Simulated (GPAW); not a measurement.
# How CdTe absorbs and reflects light, part 2 of 2

Aim: the dielectric function of CdTe, and the optical constants that follow from it. The cell comes from an older database entry, whose edges can differ from later determinations, mostly by under a per cent.

GPAW 26.7.0; DFT, LDA, plane-wave PAW (GPAW data sets), scalar-relativistic, RPA, optical limit.

So far. Step 2 (Ground state): There is a gap, 0.61 eV on this mesh (points off the mesh can give less), so no carriers' term is needed.

The database entry behind the starting cell differs from later determinations by our own check (an axis about 1.1 % short against later determinations), so it need not match the best structure at ambient conditions.

## 4. Dielectric function, RPA (continued)

The Im ε, E ∥ x has structure finer than the step of the table below, so its rows give means over 0.5 eV, whole bins alone (the curve runs from 0 to 14.0 eV). Peaks (eV: height): 0.62: 6.02, 1.59: 4.49, 2.47: 7.00, 3.30: 8.04, 4.29: 12.7, 5.08: 9.10.

Sum at mesh points, not converged in k; values under the direct gap are tails of Lorentzian lines. Table of Im ε, E ∥ x by photon energy; means over each step:

photon energy (eV), Im ε, E ∥ x and a bar:
```
      0.5        3.5 #########
      1.0        1.5 ###
      1.5        3.0 #######
      2.0        3.7 ##########
      2.5        6.3 ##################
      3.0        7.0 ####################
      3.5        6.6 ###################
      4.0        8.1 #######################
      4.5       10.3 ##############################
      5.0        8.5 ########################
      5.5        6.8 ###################
      6.0        5.5 ###############
      6.5        4.9 #############
      7.0        3.6 #########
      7.5        3.1 ########
      8.0        2.2 #####
      8.5        1.7 ###
      9.0        1.5 ###
      9.5        1.3 ##
     10.0        1.1 ##
     10.5        0.9 #
     11.0        0.9 #
     11.5        1.0 #
     12.0        0.7 
     12.5        0.6 
     13.0        0.7 
     13.5        0.7
```

The reflectivity at normal incidence, E ∥ x has structure finer than the step of the table below, so its rows give means over 0.25 eV, whole bins alone (the curve runs from 0 to 14.0 eV). Peaks (eV: height): 0.524: 32.4, 2.206: 32.9, 4.470: 43.1, 5.466: 45.3, 6.875: 44.0, 7.670: 45.0, 10.165: 34.7.

Sum at mesh points, not converged in k. The reflectivity at normal incidence, E ∥ x by photon energy; means over each step:

| photon energy (eV) | reflectivity at normal incidence, E ∥ x (%) |
| --- | --- |
| 0.25 | 30.0 |
| 0.50 | 31.8 |
| 0.75 | 24.1 |
| 1.00 | 23.0 |
| 1.25 | 26.2 |
| 1.50 | 28.8 |
| 1.75 | 25.4 |
| 2.00 | 29.4 |
| 2.25 | 32.1 |
| 2.50 | 29.9 |
| 2.75 | 28.9 |
| 3.00 | 31.0 |
| 3.25 | 31.5 |
| 3.50 | 27.9 |
| 3.75 | 27.0 |
| 4.00 | 32.2 |
| 4.25 | 40.2 |
| 4.50 | 41.9 |
| 4.75 | 34.9 |
| 5.00 | 36.9 |
| 5.25 | 41.7 |
| 5.50 | 43.7 |
| 5.75 | 37.0 |
| 6.00 | 36.3 |
| 6.25 | 38.8 |
| 6.50 | 39.1 |
| 6.75 | 41.8 |
| 7.00 | 42.8 |
| 7.25 | 38.3 |
| 7.50 | 42.5 |
| 7.75 | 43.3 |
| 8.00 | 42.5 |
| 8.25 | 42.5 |
| 8.50 | 41.2 |
| 8.75 | 38.0 |
| 9.00 | 35.1 |
| 9.25 | 34.3 |
| 9.50 | 33.6 |
| 9.75 | 31.2 |
| 10.00 | 31.5 |
| 10.25 | 32.9 |
| 10.50 | 26.9 |
| 10.75 | 23.7 |
| 11.00 | 20.6 |
| 11.25 | 19.9 |
| 11.50 | 21.9 |
| 11.75 | 25.7 |
| 12.00 | 23.8 |
| 12.25 | 17.3 |
| 12.50 | 15.0 |
| 12.75 | 12.3 |
| 13.00 | 12.9 |
| 13.25 | 14.9 |
| 13.50 | 14.3 |
| 13.75 | 14.0 |

The loss function −Im 1/ε at q → 0, E ∥ x has structure finer than the step of the table below, so its rows give means over 0.5 eV, whole bins alone (the curve runs from 0 to 14.0 eV). Peaks (eV: height): 12.10: 1.66.

Sum at mesh points, not converged in k; values under the direct gap are tails of Lorentzian lines. The loss function −Im 1/ε at q → 0, E ∥ x by energy loss; means over each step:

| energy loss (eV) | loss function −Im 1/ε at q → 0, E ∥ x |
| --- | --- |
| 0.5 | 0.0312 |
| 1.0 | 0.0252 |
| 1.5 | 0.0309 |
| 2.0 | 0.0302 |
| 2.5 | 0.0620 |
| 3.0 | 0.0679 |
| 3.5 | 0.0930 |
| 4.0 | 0.0658 |
| 4.5 | 0.0991 |
| 5.0 | 0.115 |
| 5.5 | 0.142 |
| 6.0 | 0.176 |
| 6.5 | 0.184 |
| 7.0 | 0.217 |
| 7.5 | 0.241 |
| 8.0 | 0.295 |
| 8.5 | 0.384 |
| 9.0 | 0.508 |
| 9.5 | 0.601 |
| 10.0 | 0.694 |
| 10.5 | 0.969 |
| 11.0 | 1.06 |
| 11.5 | 1.00 |
| 12.0 | 1.44 |
| 12.5 | 1.50 |
| 13.0 | 1.29 |
| 13.5 | 1.50 |

The Im ε, E ∥ x has structure finer than the step of the table below, so its rows give means over 0.5 eV, whole bins alone (the curve runs from 0 to 14.0 eV). Peaks (eV: height): without local fields 0.62: 6.02, 1.59: 4.63, 3.30: 9.00, 4.24: 16.0, 5.03: 11.2; with local fields 0.62: 6.02, 1.59: 4.49, 2.47: 7.00, 3.30: 8.04, 4.29: 12.7, 5.08: 9.10.

Sum at mesh points, not converged in k; values under the direct gap are tails of Lorentzian lines. Im ε, E ∥ x against photon energy; means over each step:

| photon energy (eV) | without local fields | with local fields |
| --- | --- | --- |
| 0.5 | 3.51 | 3.51 |
| 1.0 | 1.55 | 1.53 |
| 1.5 | 3.12 | 3.00 |
| 2.0 | 4.05 | 3.74 |
| 2.5 | 6.86 | 6.34 |
| 3.0 | 7.85 | 6.99 |
| 3.5 | 7.47 | 6.62 |
| 4.0 | 10.5 | 8.07 |
| 4.5 | 12.4 | 10.3 |
| 5.0 | 10.5 | 8.48 |
| 5.5 | 8.07 | 6.81 |
| 6.0 | 6.97 | 5.51 |
| 6.5 | 5.52 | 4.90 |
| 7.0 | 3.84 | 3.65 |
| 7.5 | 3.03 | 3.10 |
| 8.0 | 2.14 | 2.24 |
| 8.5 | 1.66 | 1.68 |
| 9.0 | 1.56 | 1.47 |
| 9.5 | 1.27 | 1.28 |
| 10.0 | 1.12 | 1.14 |
| 10.5 | 0.954 | 0.900 |
| 11.0 | 0.966 | 0.923 |
| 11.5 | 0.862 | 0.959 |
| 12.0 | 0.612 | 0.668 |
| 12.5 | 0.703 | 0.648 |
| 13.0 | 0.779 | 0.743 |
| 13.5 | 0.680 | 0.651 |

From ε follow the optical constants at some laser and lamp lines:

| wavelength (nm) | n | k | R (%) | 1/α |
| --- | --- | --- | --- | --- |
| 1550 | 2.63 | 0.489 | 21.6 | 253 nm |
| 1064 | 2.99 | 0.183 | 25.1 | 464 nm |
| 532 | 3.14 | 1.064 | 31.3 | 40 nm |
| 450 | 2.99 | 0.990 | 29.2 | 36 nm |
| 405 | 2.95 | 1.280 | 31.5 | 25 nm |
| 365 | 2.54 | 1.405 | 30.0 | 21 nm |
| 193 | 1.31 | 1.844 | 40.0 | 8.3 nm |

Below the direct gap, k and the depth come from the tails of the Lorentzian lines, not from transitions.

Rows near the edge hang on the gap, which this functional as a rule makes too small, and phonon-assisted absorption is left out.

## 5. Results

| Item | Value |
| --- | --- |
| electronic dielectric constant ε∞, mean over x, y and z (by symmetry where fewer were run) (RPA) | 11.2 |

What this shows: At this level (LDA, RPA) CdTe has ε∞ = 11.2 and n = 2.63 at 1550 nm. On the mesh the gap is 0.61 eV and the least direct gap 0.61 eV. Local fields change the static value along x from 12.14 to 11.17 (-8 %). Excitons and phonon-assisted transitions are missing; LDA gaps are as a rule too small, which pulls the onset down and ε∞ up. Spin-orbit coupling is left out although heavy atoms are present. In this version of GPAW the matrix elements of the optical limit are incomplete, which can lower ε − 1 by up to a tenth where first-row anions or d states rule, and shift it by more in d metals. The sum runs over mesh points 0.19 Å⁻¹ apart with no interpolation, so peaks are partly noise of the mesh; over so small a direct gap single mesh points weigh heavily, so ε∞, n and their changes from run to run can be far off.

Wall times of the underlying runs (GPAW, LDA, CdTe, 2 atoms, cutoff 500 eV), all on 1 thread of Arm Neoverse V1, shared host:

| run | k-mesh | local-field cutoff | wall time |
| --- | --- | --- | --- |
| SCF | 6×6×6 | – | 6.8 s |
| states at fixed density | 9×9×9 | – | 1.8 min |
| dielectric function | 9×9×9 | 50 eV | 13 s |

Each time is that of one step. Some steps read the files of earlier runs, which need not all be listed here.

[Machine, clock and banner lines and Python warnings are left out of the logs.]

[Logs are printed without paths, hosts, clocks, repeated set-up lines and the standing remarks that a program may print on its own settings, such as how far it seeks lower states.]

[Hosts, paths, dates, database ids (printed as entryN), source tags and the programs' standing remarks are cut or masked in the printed files.]
